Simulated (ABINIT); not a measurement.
**BeSe: optical spectrum from first principles**

Wanted: where BeSe starts to absorb, how strongly, and its refractive index. The cell comes from an older database entry, whose edges can differ from later determinations, mostly by under a per cent.

Program: ABINIT 10.8.3. Level of theory: DFT, PBE, plane waves with norm-conserving potentials (PseudoDojo 0.4.1), scalar-relativistic, independent-particle linear optical response without local fields. Results are calculated unless marked as measured.

The database entry behind the starting cell differs from later determinations by our own check (about 1.3 % short), so it need not match the best structure at ambient conditions.

### 1. The starting structure

Symmetry: F-43m, No. 216, cubic system. Conventional cell: a = 5.070 Å, b = 5.070 Å, c = 5.070 Å, α = 90.00°, β = 90.00°, γ = 90.00°. Nearest to Se lie 4 Be at 2.20 Å. Nearest to Be lie 4 Se at 2.20 Å. Farther neighbours and most contacts between anions are not listed.

### 2. Ground state, bands and velocity matrix elements

The self-consistent density comes first; it also tells whether there is a gap, which decides the occupations and the need for a Drude term.

This step: DFT, PBE, plane waves with norm-conserving potentials (PseudoDojo 0.4.1), scalar-relativistic, ground state, bands at fixed density and velocity matrix elements (ABINIT 10.8.3).

run.abi reads:

```
# ground state, bands on a dense mesh, and the derivatives d/dk of the wave functions
ndtset 3

ngkpt1 8 8 8
shiftk1 0.0 0.0 0.0
tolvrs1 1.0d-12
nband1 14
prtden1 1

iscf2 -2
getden2 1
ngkpt2 11 11 11
shiftk2 0.0 0.0 0.0
kptopt2 1
nband2 26
nbdbuf2 4
tolwfr2 1.0d-14

optdriver3 8
wfk_task3 "wfk_ddk"
prtevk3 1
getwfk3 2
getden3 1
iscf3 -2
ngkpt3 11 11 11
shiftk3 0.0 0.0 0.0
kptopt3 1
nband3 26

nshiftk 1
occopt 3
tsmear 0.001837
ecut 45.0
nstep 80
iomode 3
chksymbreak 0
chkprim 0
chksymtnons 0
acell 3*1.0 Angstrom
rprim
  0.000000000000 2.535000000000 2.535000000000
  2.535000000000 0.000000000000 2.535000000000
  2.535000000000 2.535000000000 0.000000000000
natom 2
ntypat 2
znucl 34 4
typat 1 2
xred
  0.750000000000 0.750000000000 0.750000000000
  0.000000000000 0.000000000000 0.000000000000
pseudos "Se.upf, Be.upf"
```

On the command line:

```console
$ mpirun -n 4 abinit run.abi
```

Numbers of over 12 decimals in the logs are rounded to 6 here.

What it wrote:

```text
DATASET    1 : space group F-4 3 m (#216); Bravais cF (face-center cubic)
 DATASET    2 : space group F-4 3 m (#216); Bravais cF (face-center cubic)
 DATASET    3 : space group F-4 3 m (#216); Bravais cF (face-center cubic)
            ngfft          45      45      45
                         0.04688    0.04688    0.04688    0.04688    0.04688    0.02344
                         0.01172    0.04688    0.04688    0.04688    0.02344    0.01172
                         0.04688    0.02344    0.00586    0.04688    0.09375    0.04688
                         0.04688    0.09375    0.04688    0.02344    0.01172
                         0.00451    0.01803    0.01803    0.01803    0.01803    0.01803
                         0.01803    0.01803    0.01803    0.00902    0.00451    0.01803
                         0.01803    0.01803    0.01803    0.01803    0.01803    0.00902
                         0.00451    0.01803    0.01803    0.01803    0.01803    0.00902
                         0.00451    0.01803    0.01803    0.00902    0.00451    0.00902
                         0.01803    0.03606    0.03606    0.03606    0.01803    0.03606
                         0.03606    0.03606    0.03606    0.01803    0.01803    0.03606
                         0.00451    0.01803    0.01803    0.01803    0.01803    0.01803
                         0.01803    0.01803    0.01803    0.00902    0.00451    0.01803
                         0.01803    0.01803    0.01803    0.01803    0.01803    0.00902
                         0.00451    0.01803    0.01803    0.01803    0.01803    0.00902
                         0.00451    0.01803    0.01803    0.00902    0.00451    0.00902
                         0.01803    0.03606    0.03606    0.03606    0.01803    0.03606
[...]
== DATASET  1 ==================================================================
 Real(R)+Recip(G) space primitive vectors, cartesian coordinates (Bohr,Bohr^-1):
 R(1)=  0.0000000  4.7904557  4.7904557  G(1)= -0.1043742  0.1043742  0.1043742
 R(2)=  4.7904557  0.0000000  4.7904557  G(2)=  0.1043742 -0.1043742  0.1043742
 R(3)=  4.7904557  4.7904557  0.0000000  G(3)=  0.1043742  0.1043742 -0.1043742
 Unit cell volume ucvol=  2.1986722E+02 bohr^3
 Angles (23,13,12)=  6.00000000E+01  6.00000000E+01  6.00000000E+01 degrees
 getcut: wavevector=  0.0000  0.0000  0.0000  ngfft=  45  45  45
     iter   Etot(hartree)      deltaE(h)  residm     vres2
 ETOT  1  -134.94803841187    -1.349E+02 1.857E+00 2.533E+01
 ETOT  2  -135.24778530640    -2.997E-01 1.778E-02 9.163E+00
 ETOT  3  -135.24851009917    -7.248E-04 8.028E-02 2.106E-01
 ETOT  4  -135.24852100268    -1.090E-05 3.181E-03 2.123E-02
 ETOT  5  -135.24852283701    -1.834E-06 1.627E-03 7.576E-05
 ETOT  6  -135.24852283917    -2.164E-09 1.831E-04 7.385E-06
 ETOT  7  -135.24852283949    -3.219E-10 2.300E-04 7.512E-07
 ETOT  8  -135.24852283952    -2.166E-11 2.415E-05 9.782E-09
 ETOT  9  -135.24852283952     5.116E-13 2.562E-05 4.694E-11
 ETOT 10  -135.24852283952    -5.969E-13 2.158E-06 2.845E-13
 At SCF step   10       vres2   =  2.84E-13 < tolvrs=  1.00E-12 =>converged.
 Cartesian components of stress tensor (hartree/bohr^3)
  sigma(1 1)= -1.87708286E-04  sigma(3 2)=  0.00000000E+00
  sigma(2 2)= -1.87708286E-04  sigma(3 1)=  0.00000000E+00
  sigma(3 3)= -1.87708286E-04  sigma(2 1)=  0.00000000E+00
 Mean square residual over all n,k,spin=   60.191E-10; max=  21.582E-07
 Fermi (or HOMO) energy (hartree) =   0.19761   Average Vxc (hartree)=  -0.37764
 Eigenvalues (hartree) for nkpt=  29  k points:
 kpt#   1, nband= 14, wtk=  0.00195, kpt=  0.0000  0.0000  0.0000 (reduced coord)
  -3.50850   -1.57105   -1.57105   -1.57105   -1.57077   -1.57077   -0.36728    0.15048
[...]
2.00000    2.00000    2.00000    2.00000    2.00000    2.00000    2.00000    2.00000
[...]
kinetic             :  8.70953016983778E+01
hartree             :  3.81713584746665E+01
xc                  : -2.66866879245608E+01
Ewald energy        : -7.04385117318806E+01
psp_core            :  2.96825474169109E+00
local_psp           : -1.04455766544865E+02
non_local_psp       : -6.19024715529450E+01
internal            : -1.35248522839516E+02
'-kT*entropy'       : -9.61290248954050E-15
total_energy        : -1.35248522839516E+02
total_energy_eV     : -3.68029979418445E+03
 Cartesian components of stress tensor (hartree/bohr^3)
  sigma(1 1)= -1.87708286E-04  sigma(3 2)=  0.00000000E+00
  sigma(2 2)= -1.87708286E-04  sigma(3 1)=  0.00000000E+00
  sigma(3 3)= -1.87708286E-04  sigma(2 1)=  0.00000000E+00
-Cartesian components of stress tensor (GPa)         [Pressure=  5.5226E+00 GPa]
== DATASET  2 ==================================================================
 Real(R)+Recip(G) space primitive vectors, cartesian coordinates (Bohr,Bohr^-1):
 R(1)=  0.0000000  4.7904557  4.7904557  G(1)= -0.1043742  0.1043742  0.1043742
 R(2)=  4.7904557  0.0000000  4.7904557  G(2)=  0.1043742 -0.1043742  0.1043742
 R(3)=  4.7904557  4.7904557  0.0000000  G(3)=  0.1043742  0.1043742 -0.1043742
 Unit cell volume ucvol=  2.1986722E+02 bohr^3
 Angles (23,13,12)=  6.00000000E+01  6.00000000E+01  6.00000000E+01 degrees
 getcut: wavevector=  0.0000  0.0000  0.0000  ngfft=  45  45  45
 Mean square residual over all n,k,spin=   46.914E-16; max=  99.685E-16
 Eigenvalues (hartree) for nkpt=  56  k points:
 kpt#   1, nband= 26, wtk=  0.00075, kpt=  0.0000  0.0000  0.0000 (reduced coord)
  -3.50850   -1.57105   -1.57105   -1.57105   -1.57077   -1.57077   -0.36728    0.15048
   0.15048    0.15048    0.32310    0.33512    0.33512    0.33512    0.60332    0.61792
   0.61792    0.69316    0.69316    0.69316    0.85650    1.21085    1.21085    1.21085
== DATASET  3 ==================================================================
            ngfft          45      45      45
[...]
0.04688    0.09375    0.04688    0.02344    0.01172
[...]
0.03606    0.03606    0.03606    0.01803    0.01803    0.03606
                         0.00451    0.01803    0.01803    0.01803    0.01803    0.01803
                         0.01803    0.01803    0.01803    0.00902    0.00451    0.01803
                         0.01803    0.01803    0.01803    0.01803    0.01803    0.00902
                         0.00451    0.01803    0.01803    0.01803    0.01803    0.00902
                         0.00451    0.01803    0.01803    0.00902    0.00451    0.00902
                         0.01803    0.03606    0.03606    0.03606    0.01803    0.03606
                         0.03606    0.03606    0.03606    0.01803    0.01803    0.03606
[shortened to cell, iterations, levels, energies and stress; the echo of variables, forces, comments, warnings and credits are left out]
```

It took 58 s on 4 MPI ranks of Intel Xeon at 2.70GHz, shared host; peak memory 0.11 GiB; 3.8 min of CPU time.

Numbers from this step:

| Quantity | Value |
| --- | --- |
| total energy | -135.2 Ha |
| gap on the k-mesh | 2.592 eV |
| direct gap on the mesh | 4.697 eV |

There is a gap, 2.59 eV on this mesh (points off the mesh can give less), so no carriers' term is needed.

### 3. Optical response

The spectrum is a sum over vertical transitions between filled and empty bands at the fixed density, so many empty bands are needed.

This step: DFT, PBE, plane waves with norm-conserving potentials (PseudoDojo 0.4.1), scalar-relativistic, independent-particle linear optical response without local fields (ABINIT 10.8.3).

optic.abi reads:

```
&FILES
 ddkfile_1 = 'runo_DS3_1_EVK.nc',
 ddkfile_2 = 'runo_DS3_2_EVK.nc',
 ddkfile_3 = 'runo_DS3_3_EVK.nc',
 wfkfile = 'runo_DS2_WFK.nc'
/
&PARAMETERS
 broadening = 0.001470,
 domega = 0.0014700,
 maxomega = 0.58799,
 scissor = 0.0,
 tolerance = 0.002,
 nband_sum = 22
/
&COMPUTATIONS
 num_lin_comp = 1,
 lin_comp = 11,
 num_nonlin_comp = 0,
 num_linel_comp = 0,
 num_nonlin2_comp = 0
/
```

On the command line:

```console
$ optic optic.abi
```

What it wrote:

```text

 OPTIC has originally been developed by
 S. Sharma, J. K. Dewhurst and C. Ambrosch-Draxl, Phys. Rev. B 67, 165332 (2003), and
 S. Sharma and C. Ambrosch-Draxl, Physica Scripta T 109 (2004).

 rprimd(bohr)      =   0.00000   4.79046   4.79046
                       4.79046   0.00000   4.79046
                       4.79046   4.79046   0.00000
 natom             =       2
 nkpt,mband        =      56      26
 ecut              =  45.00000 Ha
 newocc: new Fermi energy is       0.195525 , with nelect=     20.000000, Number of bisection calls: 8
 Fermi level: 5.3205  (eV)

 fermie            =   0.19552 Ha   5.32049 eV
 Scissor shift     =   0.00000 Ha
 Tolerance on closeness to singularities     =   0.00200 Ha
 Smearing factor      =   0.00147 Ha
 Will use the antiresonant approximation (meaning that the antiresonant terms are neglected)
 Will not perform the bands decomposition
 linear coeffs to be calculated :
 11
 non-linear coeffs to be calculated :

 electronic part of electro-optic coeffs to be calculated :

 non-linear coeffs (V2) to be calculated :

 linear optic matrix elements will be printed :0
 optic : Call pmat2cart
 No scissor shift to be applied. Returning to main optic routine.
 optic : Call linopt
  linopt            1           1
 calculated the component:           1           1   of dielectric function
  with broadening:         (0.000000,1.46999999999999995E-003)
 and scissors shift:   0.000000
 energy window:   128.420053      eV   4.719350      Ha
 optic : Call nlinopt
 optic : Call linelop
 optic : Call nonlinopt

================================================================================

 Calculation completed.
-
program: optic
version: 10.8.3
start_datetime:
end_datetime:
overall_cpu_time:           0.2
overall_wall_time:           0.2
mpi_procs: 1
omp_threads: 1
...
```

Elapsed: 0.84 s, on 1 thread; peak memory 0.05 GiB.

This step gave:

| Quantity | Value |
| --- | --- |
| electronic dielectric constant ε∞, mean over x, y and z (by symmetry where fewer were run) | 6.434 |

The Im ε, E ∥ x has structure finer than the step of the table below, so its rows give means over 0.5 eV, whole bins alone (the curve runs from 0.0400 to 15.9 eV). Peaks (eV: height): 5.44: 17.2, 5.72: 14.6, 6.16: 32.1, 6.32: 28.7, 6.72: 16.6, 7.08: 24.7, 7.32: 17.9.

Sum at mesh points, not converged in k; values under the direct gap are tails of Lorentzian lines. Im ε, E ∥ x against photon energy; means over each step:

photon energy (eV), Im ε, E ∥ x and a bar:
```
      0.5        0.0 
      1.0        0.0 
      1.5        0.0 
      2.0        0.0 
      2.5        0.0 
      3.0        0.1 
      3.5        0.1 
      4.0        0.1 
      4.5        0.5 #
      5.0        3.8 ######
      5.5       12.0 ##################
      6.0       20.3 ##############################
      6.5       16.5 ########################
      7.0       16.7 #########################
      7.5       11.1 ################
      8.0        7.1 ###########
      8.5        4.3 ######
      9.0        5.0 #######
      9.5        4.9 #######
     10.0        2.6 ####
     10.5        1.2 ##
     11.0        1.9 ###
     11.5        2.0 ###
     12.0        1.7 ##
     12.5        1.3 ##
     13.0        1.1 ##
     13.5        1.2 ##
     14.0        0.7 #
     14.5        0.6 #
     15.0        0.7 #
     15.5        0.7 #
```

The reflectivity at normal incidence, E ∥ x has structure finer than the step of the table below, so its rows give means over 0.5 eV, whole bins alone (the curve runs from 0.0400 to 15.9 eV). Peaks (eV: height): 7.36: 67.8, 8.12: 72.6, 9.76: 71.9, 10.12: 81.9, 10.56: 76.2, 11.16: 68.5, 12.60: 76.8.

Sum at mesh points, not converged in k. Table of reflectivity at normal incidence, E ∥ x by photon energy; means over each step:

```
photon energy (eV)  reflectivity at normal incidence, E ∥ x (%)
               0.5                                         19.0
               1.0                                         19.2
               1.5                                         19.7
               2.0                                         20.3
               2.5                                         21.2
               3.0                                         22.5
               3.5                                         24.3
               4.0                                         26.8
               4.5                                         31.1
               5.0                                         37.0
               5.5                                         43.1
               6.0                                         49.6
               6.5                                         51.5
               7.0                                         51.8
               7.5                                         58.2
               8.0                                         64.9
               8.5                                         53.7
               9.0                                         45.9
               9.5                                         52.5
              10.0                                         69.5
              10.5                                         65.4
              11.0                                         52.1
              11.5                                         43.3
              12.0                                         46.9
              12.5                                         60.6
              13.0                                         45.1
              13.5                                         50.0
              14.0                                         57.4
              14.5                                         51.8
              15.0                                         40.9
              15.5                                         42.8
```

The loss function −Im 1/ε at q → 0, E ∥ x has structure finer than the step of the table below, so its rows give means over 0.5 eV, whole bins alone (the curve runs from 0.0400 to 15.9 eV). Peaks (eV: height): 14.04: 0.660, 14.56: 1.10, 14.80: 1.11, 15.00: 1.11, 15.44: 1.02, 15.72: 0.807, 15.88: 1.06.

Sum at mesh points, not converged in k; values under the direct gap are tails of Lorentzian lines. Table of loss function −Im 1/ε at q → 0, E ∥ x by energy loss; means over each step:

energy loss (eV), loss function −Im 1/ε at q → 0, E ∥ x and a bar:
```
      0.5       0.00 
      1.0       0.00 
      1.5       0.00 
      2.0       0.00 
      2.5       0.00 
      3.0       0.00 
      3.5       0.00 
      4.0       0.00 
      4.5       0.00 
      5.0       0.01 
      5.5       0.03 #
      6.0       0.03 #
      6.5       0.06 ##
      7.0       0.06 ##
      7.5       0.07 ###
      8.0       0.07 ##
      8.5       0.14 #####
      9.0       0.16 ######
      9.5       0.13 #####
     10.0       0.09 ###
     10.5       0.19 #######
     11.0       0.25 #########
     11.5       0.33 ############
     12.0       0.33 ############
     12.5       0.22 ########
     13.0       0.48 #################
     13.5       0.36 #############
     14.0       0.40 ##############
     14.5       0.62 ######################
     15.0       0.83 ##############################
     15.5       0.79 ############################
```

At chosen wavelengths:

```csv
wavelength (nm),n,k,R (%),1/α
1064,2.57,0.002,19.3,36 µm
633,2.64,0.004,20.2,11 µm
532,2.68,0.006,20.9,7.4 µm
450,2.75,0.008,21.8,4.7 µm
405,2.82,0.009,22.7,3.4 µm
308,3.16,0.021,26.9,1.2 µm
248,4.25,0.461,38.8,43 nm
```

Below the direct gap, k and the depth come from the tails of the Lorentzian lines, not from transitions.

Rows near the edge hang on the gap, which this functional as a rule makes too small, and phonon-assisted absorption is left out.

### 4. Summary of results

```json
{
  "electronic dielectric constant ε∞, mean over x, y and z (by symmetry where fewer were run) (independent particles)": "6.43"
}
```

At this level (PBE, independent particles) BeSe has ε∞ = 6.43 and n = 2.55 at 1550 nm. On the mesh the gap is 2.59 eV and the least direct gap 4.70 eV, so on this mesh the band edges lie at different points. Excitons and phonon-assisted transitions are missing, and so are local fields; PBE gaps are as a rule too small, which pulls the onset down and ε∞ up. The sum runs over mesh points 0.20 Å⁻¹ apart with no interpolation, so peaks are partly noise of the mesh and static values carry its error.

[Logs are printed without paths, hosts, clocks, repeated set-up lines and the standing remarks that a program may print on its own settings, such as how far it seeks lower states.]

[Hosts, paths, dates, database ids (printed as entryN), source tags and the programs' standing remarks are cut or masked in the printed files.]
